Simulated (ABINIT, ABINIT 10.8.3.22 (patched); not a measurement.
**A GW run on BAs (F-43m) in ABINIT, with inputs changed**

What do changed inputs do to GW on BAs (F-43m)?

Calculated with ABINIT 10.8.3.22 (patched build); LDA and many-body steps on it, plane waves.

**1. Starting point**

Symmetry: F-43m, No. 216, cubic system. The conventional cell has a = 4.777 Å, b = 4.777 Å, c = 4.777 Å, α = 90.00°, β = 90.00°, γ = 90.00°. Nearest to B lie 4 As at 2.07 Å. As has 4 B at 2.07 Å nearest. Farther neighbours are not listed.

As a file:

```cif
data_structure
_symmetry_space_group_name_H-M 'P 1'
_symmetry_Int_Tables_number 1
_cell_length_a 3.3778
_cell_length_b 3.3778
_cell_length_c 3.3778
_cell_angle_alpha 60.000
_cell_angle_beta 60.000
_cell_angle_gamma 60.000
_cell_volume 27.25
loop_
_atom_site_label
_atom_site_type_symbol
_atom_site_fract_x
_atom_site_fract_y
_atom_site_fract_z
_atom_site_occupancy
B1 B 0.00000 0.00000 0.00000 1
As2 As 0.25000 0.25000 0.25000 1
```

The cell and positions come from the Crystallography Open Database and are kept as given unless a step says otherwise.

**2. Screening, 4×4×4 mesh, 46 bands, screening to 152.4 eV**

This step: ABINIT 10.8.3.22 (patched build); RPA screening on LDA, plane waves, norm-conserving pseudopotentials.

The RPA dielectric matrix is built and inverted for each q.

Input file run.abi:

```
acell 3*1.0 Angstrom
rprim 
  -0.000000000000 2.388500000000 2.388500000000
  2.388500000000 -0.000000000000 2.388500000000
  2.388500000000 2.388500000000 -0.000000000000
ntypat 2
znucl 5 33
natom 2
typat 1 2
xred 
  0.000000000000 0.000000000000 0.000000000000
  0.250000000000 0.250000000000 0.250000000000
pp_dirpath "pseudos"
pseudos "B.upf, As.upf"
ecut 34
ngkpt 4 4 4
nshiftk 1
shiftk 0 0 0
kptopt 1
chksymbreak 0
istwfk *1
occopt 1
irdwfk 1
optdriver 3
nband 46
ecuteps 5.6
inclvkb 2
awtr 1
symchi 1
indata_prefix "in"
outdata_prefix "out"
tmpdata_prefix "tmp"
```

The run is started by

```bash
abinit run.abi > log
```

The program printed:

```text
.Version 10.8.3.22 of ABINIT. v10.8.2 released Aug 2026.

 Symmetries : space group F-4 3 m (#216); Bravais cF (face-center cubic)
[... echo of the input left out ...]
== DATASET  1 ==================================================================
-   mpi_nproc: 1, omp_nthreads: -1 (-1 if OMP is not activated)

--- !DatasetInfo
iteration_state: {dtset: 1, }
dimensions: {natom: 2, nkpt: 8, mband: 46, nsppol: 1, nspinor: 1, nspden: 1, mpw: 1807, }
cutoff_energies: {ecut:  34.0, pawecutdg:  -1.0, }
electrons: {nelect:   1.80000000E+01, charge:   0.00000000E+00, occopt:   1.00000000E+00, tsmear:   1.00000000E-02, }

 SCREENING: Calculation of the susceptibility and dielectric matrices

 Based on a program developped by R.W. Godby, V. Olevano, G. Onida, and L. Reining.
 Incorporated in ABINIT by V. Olevano, G.-M. Rignanese, and M. Torrent.
.Using double precision arithmetic ; gwpc =  8

[... cell and pseudopotentials left out ...]
--------------------------------------------------------------------------------

 ==== K-mesh for the wavefunctions ====
 Number of points in the irreducible wedge :     8
[... list of points left out ...]
 Together with 24 symmetry operations and time-reversal symmetry
 yields    64 points in the full Brillouin Zone.

 ==== Q-mesh for the screening function ====
 Number of points in the irreducible wedge :     8
[... list of points left out ...]
 Together with 24 symmetry operations and time-reversal symmetry
 yields    64 points in the full Brillouin Zone.

 setmesh: FFT mesh size selected  =    24x   24x   24
          total number of points  =        13824

 vcoul_init : cutoff-mode = AUXILIARY_FUNCTION
 q-points for optical limit:   1
     1)      0.000010    0.000020    0.000030

- screening: taking advantage of time-reversal symmetry
- Maximum band index for partially occupied states nbvw = 9
- Remaining bands to be divided among processors   nbcw = 37
- Number of bands treated by each node ~37

 Number of electrons calculated from density =   18.0000; Expected =   18.0000
 average of density, n =  0.097875
 r_s =    1.3461
 omega_plasma =   30.1780 [eV]

 calculating chi0 at frequencies [eV] :
  1    0.000000E+00    0.000000E+00
  2    0.000000E+00    3.017802E+01

--------------------------------------------------------------------------------
  q-point number  1        q = ( 0.000000, 0.000000, 0.000000) [r.l.u.]
--------------------------------------------------------------------------------
[... chi0 elements left out ...]
 For q-point:  0.000010 0.000020 0.000030
  dielectric constant =  14.1085
  dielectric constant without local fields =  15.4676

  Average fulfillment of the sum rule on Im[epsilon] for q-point    1 :     47.20  [%]
[... wings left out ...]
  q-point number  2        q = ( 0.250000, 0.000000, 0.000000) [r.l.u.]
--------------------------------------------------------------------------------
[... chi0 elements left out ...]
  Average fulfillment of the sum rule on Im[epsilon] for q-point    2 :     60.28  [%]

 [... 6 further q-points ...]
```

The job ended after 11 s (1 MPI rank of Arm Neoverse V2, shared host; peak memory 0.15 GiB).

This step gave:

| Property | Result |
| --- | --- |
| ε∞ with local fields, on this mesh, along the program's q direction | 14.11 |
| the same without local fields | 15.47 |
| plasma frequency | 30.18 eV |
| plane waves in the screening matrix | 113 |

Local fields lower ε∞ by 9 %. On a Γ-centred mesh this coarse the value itself is usually too large, while a short band sum pulls it down.

**3. Base**

The self-energy is evaluated for the states that the input lists, and the levels follow from it, in one-shot runs by the linearised quasiparticle equation.

This step: G0W0 on LDA, plane waves, norm-conserving pseudopotentials.

run.abi: that of step 2 with these lines changed.

```diff
@@ -23,8 +23,17 @@
 irdwfk 1
-optdriver 3
+optdriver 4
 nband 46
+gwcalctyp 0
+ecutsigx 34
+symsigma 1
+nkptgw 2
+kptgw 
+  0.0000000000 0.0000000000 0.0000000000
+  0.5000000000 0.5000000000 0.0000000000
+bdgw 
+  7 12
+  8 11
 ecuteps 5.6
-inclvkb 2
-awtr 1
-symchi 1
+irdscr 1
+ppmodel 1
 indata_prefix "in"
```

The run is started by

```bash
abinit run.abi > log
```

The program printed:

```text
.Version 10.8.3.22 of ABINIT. v10.8.2 released Aug 2026.

 Symmetries : space group F-4 3 m (#216); Bravais cF (face-center cubic)
[... echo of the input left out ...]
== DATASET  1 ==================================================================
-   mpi_nproc: 1, omp_nthreads: -1 (-1 if OMP is not activated)

--- !DatasetInfo
iteration_state: {dtset: 1, }
dimensions: {natom: 2, nkpt: 8, mband: 46, nsppol: 1, nspinor: 1, nspden: 1, mpw: 1807, }
cutoff_energies: {ecut:  34.0, pawecutdg:  -1.0, }
electrons: {nelect:   1.80000000E+01, charge:   0.00000000E+00, occopt:   1.00000000E+00, tsmear:   1.00000000E-02, }

 SIGMA: Calculation of the GW corrections

 Based on a program developped by R.W. Godby, V. Olevano, G. Onida, and L. Reining.
 Incorporated in ABINIT by V. Olevano, G.-M. Rignanese, and M. Torrent.
.Using double precision arithmetic ; gwpc =  8

[... cell and pseudopotentials left out ...]
--------------------------------------------------------------------------------

 ==== K-mesh for the wavefunctions ====
 Number of points in the irreducible wedge :     8
[... list of points left out ...]
 Together with 24 symmetry operations and time-reversal symmetry
 yields    64 points in the full Brillouin Zone.

 ==== Q-mesh for screening function ====
 Number of points in the irreducible wedge :     8
[... list of points left out ...]
 Together with 24 symmetry operations and time-reversal symmetry
 yields    64 points in the full Brillouin Zone.

 vcoul_init : cutoff-mode = AUXILIARY_FUNCTION
 q-points for optical limit:   1
     1)      0.000010    0.000020    0.000030
 setmesh: FFT mesh size selected  =    36x   36x   36
          total number of points  =        46656

 Number of electrons calculated from density =   18.0000; Expected =   18.0000
 average of density, n =  0.097875
 r_s =    1.3461
 omega_plasma =   30.1780 [eV]

 === KS Band Gaps ===
  >>>> For spin  1
   Minimum direct gap =   3.2646 [eV], located at k-point      :   0.0000  0.0000  0.0000
   Fundamental gap    =   1.3515 [eV], Top of valence bands at :   0.0000  0.0000  0.0000
                                       Bottom of conduction at :   0.5000  0.5000  0.0000
 SIGMA fundamental parameters:
 PLASMON POLE MODEL  1
 number of plane-waves for SigmaX                 1807
 number of plane-waves for SigmaC and W            113
 number of plane-waves for wavefunctions          1807
 number of bands                                    46
 number of independent spin polarizations            1
 number of spinorial components                      1
 number of k-points in IBZ                           8
 number of q-points in IBZ                           8
 number of symmetry operations                      24
 number of k-points in BZ                           64
 number of q-points in BZ                           64
 number of frequencies for dSigma/dE                 9
 frequency step for dSigma/dE [eV]                0.25
 number of omega for Sigma on real axis              0
 max omega for Sigma on real axis  [eV]           0.00
 zcut for avoiding poles [eV]                     0.10

 EPSILON^-1 parameters (SCR file):
 dimension of the eps^-1 matrix on file            113
 dimension of the eps^-1 matrix used               113
 number of plane-waves for wavefunctions          1807
 number of bands                                    46
 number of q-points in IBZ                           8
 number of frequencies                               2
 number of real frequencies                          1
 number of imag frequencies                          1

 matrix elements of self-energy operator (all in [eV])

 Perturbative Calculation

--- !SelfEnergy_ee
iteration_state: {dtset: 1, }
kpoint     : [   0.000,    0.000,    0.000, ]
spin       : 1
KS_gap     :    3.265
QP_gap     :    4.106
Delta_QP_KS:    0.841
data: !SigmaeeData |
     Band     E0 <VxcDFT>   SigX SigC(E0)      Z dSigC/dE  Sig(E)    E-E0       E
        7   6.440 -13.886 -15.788   1.458   0.805  -0.241 -14.244  -0.358   6.082
        8   6.440 -13.886 -15.788   1.458   0.805  -0.241 -14.244  -0.358   6.082
        9   6.440 -13.886 -15.788   1.458   0.805  -0.241 -14.244  -0.358   6.082
       10   9.705 -12.825  -8.273  -3.955   0.809  -0.237 -12.342   0.483  10.188
       11   9.705 -12.825  -8.273  -3.955   0.809  -0.237 -12.342   0.483  10.188
       12   9.705 -12.825  -8.273  -3.955   0.809  -0.237 -12.342   0.483  10.188

--- !SelfEnergy_ee
iteration_state: {dtset: 1, }
kpoint     : [   0.500,    0.500,    0.000, ]
spin       : 1
KS_gap     :    5.421
QP_gap     :    6.647
Delta_QP_KS:    1.226
data: !SigmaeeData |
     Band     E0 <VxcDFT>   SigX SigC(E0)      Z dSigC/dE  Sig(E)    E-E0       E
        8   2.371 -12.908 -16.448   2.718   0.790  -0.266 -13.557  -0.649   1.722
        9   2.371 -12.908 -16.448   2.718   0.790  -0.266 -13.557  -0.649   1.722
       10   7.792 -11.361  -6.620  -4.037   0.819  -0.221 -10.784   0.577   8.369
       11   7.889 -11.104  -6.492  -4.011   0.816  -0.225 -10.614   0.490   8.380

== END DATASET(S) ==============================================================
================================================================================

 -outvars: echo values of variables after computation  --------
           etotal      0.0000000000E+00
            nband          46
             nkpt           8
          spgroup         216
 [... the other variables as echoed above ...]

 Calculation completed.
```

It took 4.5 s on 1 MPI rank; peak memory 0.15 GiB.

Numbers from this step:

```yaml
g0w0_gap_on_the_points_computed: 2.287 eV
starting_gap_on_the_mesh: 1.352 eV
k_of_the_valence_top: 0, 0, 0
k_of_the_conduction_bottom: 0.5, 0.5, 0
z_at_the_valence_top: 0.805
z_at_the_conduction_bottom: 0.819
least_direct_g0w0_gap_on_the_computed_points: 4.106 eV
```

The gap on the mesh goes from 1.35 eV to 2.29 eV, a correction of +0.94 eV.

**4. Coulomb singularity**

run.abi: that of step 3 with these lines changed.

```diff
@@ -38,2 +38,3 @@
 ppmodel 1
+gw_icutcoul 7
 indata_prefix "in"
```

The run is started by

```bash
abinit run.abi > log
```

The program printed:

```text
.Version 10.8.3.22 of ABINIT. v10.8.2 released Aug 2026.

 Symmetries : space group F-4 3 m (#216); Bravais cF (face-center cubic)
[... echo of the input left out ...]
== DATASET  1 ==================================================================
-   mpi_nproc: 1, omp_nthreads: -1 (-1 if OMP is not activated)

--- !DatasetInfo
iteration_state: {dtset: 1, }
dimensions: {natom: 2, nkpt: 8, mband: 46, nsppol: 1, nspinor: 1, nspden: 1, mpw: 1807, }
cutoff_energies: {ecut:  34.0, pawecutdg:  -1.0, }
electrons: {nelect:   1.80000000E+01, charge:   0.00000000E+00, occopt:   1.00000000E+00, tsmear:   1.00000000E-02, }

 SIGMA: Calculation of the GW corrections

 Based on a program developped by R.W. Godby, V. Olevano, G. Onida, and L. Reining.
 Incorporated in ABINIT by V. Olevano, G.-M. Rignanese, and M. Torrent.
.Using double precision arithmetic ; gwpc =  8

[... cell and pseudopotentials left out ...]
--------------------------------------------------------------------------------

 ==== K-mesh for the wavefunctions ====
 Number of points in the irreducible wedge :     8
[... list of points left out ...]
 Together with 24 symmetry operations and time-reversal symmetry
 yields    64 points in the full Brillouin Zone.

 ==== Q-mesh for screening function ====
 Number of points in the irreducible wedge :     8
[... list of points left out ...]
 Together with 24 symmetry operations and time-reversal symmetry
 yields    64 points in the full Brillouin Zone.

 vcoul_init : cutoff-mode = AUX_GB
 q-points for optical limit:   1
     1)      0.000010    0.000020    0.000030
 setmesh: FFT mesh size selected  =    36x   36x   36
          total number of points  =        46656

 Number of electrons calculated from density =   18.0000; Expected =   18.0000
[...]
number of omega for Sigma on real axis              0
 max omega for Sigma on real axis  [eV]           0.00
 zcut for avoiding poles [eV]                     0.10

 EPSILON^-1 parameters (SCR file):
 dimension of the eps^-1 matrix on file            113
 dimension of the eps^-1 matrix used               113
 number of plane-waves for wavefunctions          1807
 number of bands                                    46
 number of q-points in IBZ                           8
 number of frequencies                               2
 number of real frequencies                          1
 number of imag frequencies                          1

 matrix elements of self-energy operator (all in [eV])

 Perturbative Calculation

--- !SelfEnergy_ee
iteration_state: {dtset: 1, }
kpoint     : [   0.000,    0.000,    0.000, ]
spin       : 1
KS_gap     :    3.265
QP_gap     :    4.106
Delta_QP_KS:    0.841
data: !SigmaeeData |
     Band     E0 <VxcDFT>   SigX SigC(E0)      Z dSigC/dE  Sig(E)    E-E0       E
        7   6.440 -13.886 -15.797   1.462   0.805  -0.242 -14.247  -0.362   6.079
        8   6.440 -13.886 -15.797   1.462   0.805  -0.242 -14.247  -0.362   6.079
        9   6.440 -13.886 -15.797   1.462   0.805  -0.242 -14.247  -0.362   6.079
[...]
--- !SelfEnergy_ee
iteration_state: {dtset: 1, }
kpoint     : [   0.500,    0.500,    0.000, ]
spin       : 1
KS_gap     :    5.421
QP_gap     :    6.647
Delta_QP_KS:    1.226
data: !SigmaeeData |
     Band     E0 <VxcDFT>   SigX SigC(E0)      Z dSigC/dE  Sig(E)    E-E0       E
[...]
10   7.792 -11.361  -6.620  -4.041   0.819  -0.221 -10.787   0.573   8.365
       11   7.889 -11.104  -6.492  -4.015   0.816  -0.225 -10.617   0.487   8.376

== END DATASET(S) ==============================================================
================================================================================

 -outvars: echo values of variables after computation  --------
           etotal      0.0000000000E+00
            nband          46
             nkpt           8
          spgroup         216
 [... the other variables as echoed above ...]

 Calculation completed.
```

Elapsed: 4.4 s, on 1 MPI rank; peak memory 0.15 GiB.

Numbers from this step:

| Property | Result |
| --- | --- |
| G0W0 gap on the points computed | 2.286 eV |
| starting gap on the mesh | 1.352 eV |
| k of the valence top | 0, 0, 0 |
| k of the conduction bottom | 0.5, 0.5, 0 |
| Z at the valence top | 0.805 |
| Z at the conduction bottom | 0.819 |
| least direct G0W0 gap on the computed points | 4.106 eV |

Against G0W0 in ABINIT (4×4×4 mesh, 46 bands, screening to 152.4 eV, Godby-Needs plasmon pole), the gap moves by −0.001 eV.

**5. The runs together**

Times are wall times on 1 MPI rank of Arm Neoverse V2, shared host, good to a factor of about two. A run's time includes the screening step that it read.

```csv
run,mesh,bands,screening cutoff (eV),DFT gap (eV),gap on the mesh (eV),direct (eV),ε∞ used,time
base,4×4×4,46,152.4,1.352,2.287,4.106,14.11,15 s
Coulomb singularity,4×4×4,46,152.4,1.352,2.286,4.106,14.11,15 s
```

**6. Outcome**

| Quantity | Value |
| --- | --- |
| base | 2.287 eV |
| Coulomb singularity | 2.286 eV |
| known limits | not at the basis limit; exchange with frozen shells missing; no spin-orbit coupling; coarse k mesh |

In words: Coulomb singularity: no change against base (keys changed: gw_icutcoul). Bands and cutoff are finite, so the gap is not at the basis limit. The miss can reach some tenths of an eV and take either sign; the mesh is an error of its own. In the G0W0 runs levels were corrected at 2 k points alone, so a gap called «on the mesh» is the least over those, and an edge elsewhere would be missed. The 4×4×4 mesh is coarse for this cell, which bears on the long-range parts of exchange and screening. The norm-conserving file of at least one element keeps a d shell over frozen s and p shells of the same row. Exchange with those shells is missing from the self-energy, an error of 0.3 to 0.9 eV in cases checked, whose sign depends on which edge lies on those atoms. The many-body steps are scalar-relativistic: spin-orbit coupling is not in them.

[Paths, hosts, dates, memory and timing lines, banners, echoed tables and standing remarks are left out of the program output.]

[Logs are printed without paths, hosts, clocks, repeated set-up lines and the standing remarks that a program may print on its own settings, such as how far it seeks lower states.]

[Runs of the session that timed out or met a known fault of the program may be left out.]

[Hosts, paths, dates, database ids (printed as entryN), source tags and the programs' standing remarks are cut or masked in the printed files.]

[G0W0 gaps are taken among the corrected bands and points alone; a level outside them can change the order at an edge.]

[Where the unnamed code stands beside ABINIT at settings called matched, ABINIT's density can come from a denser mesh and the files from another edition; pairs whose starting gaps differed by over 0.03 eV were left out, so agreement reads better than it is.]
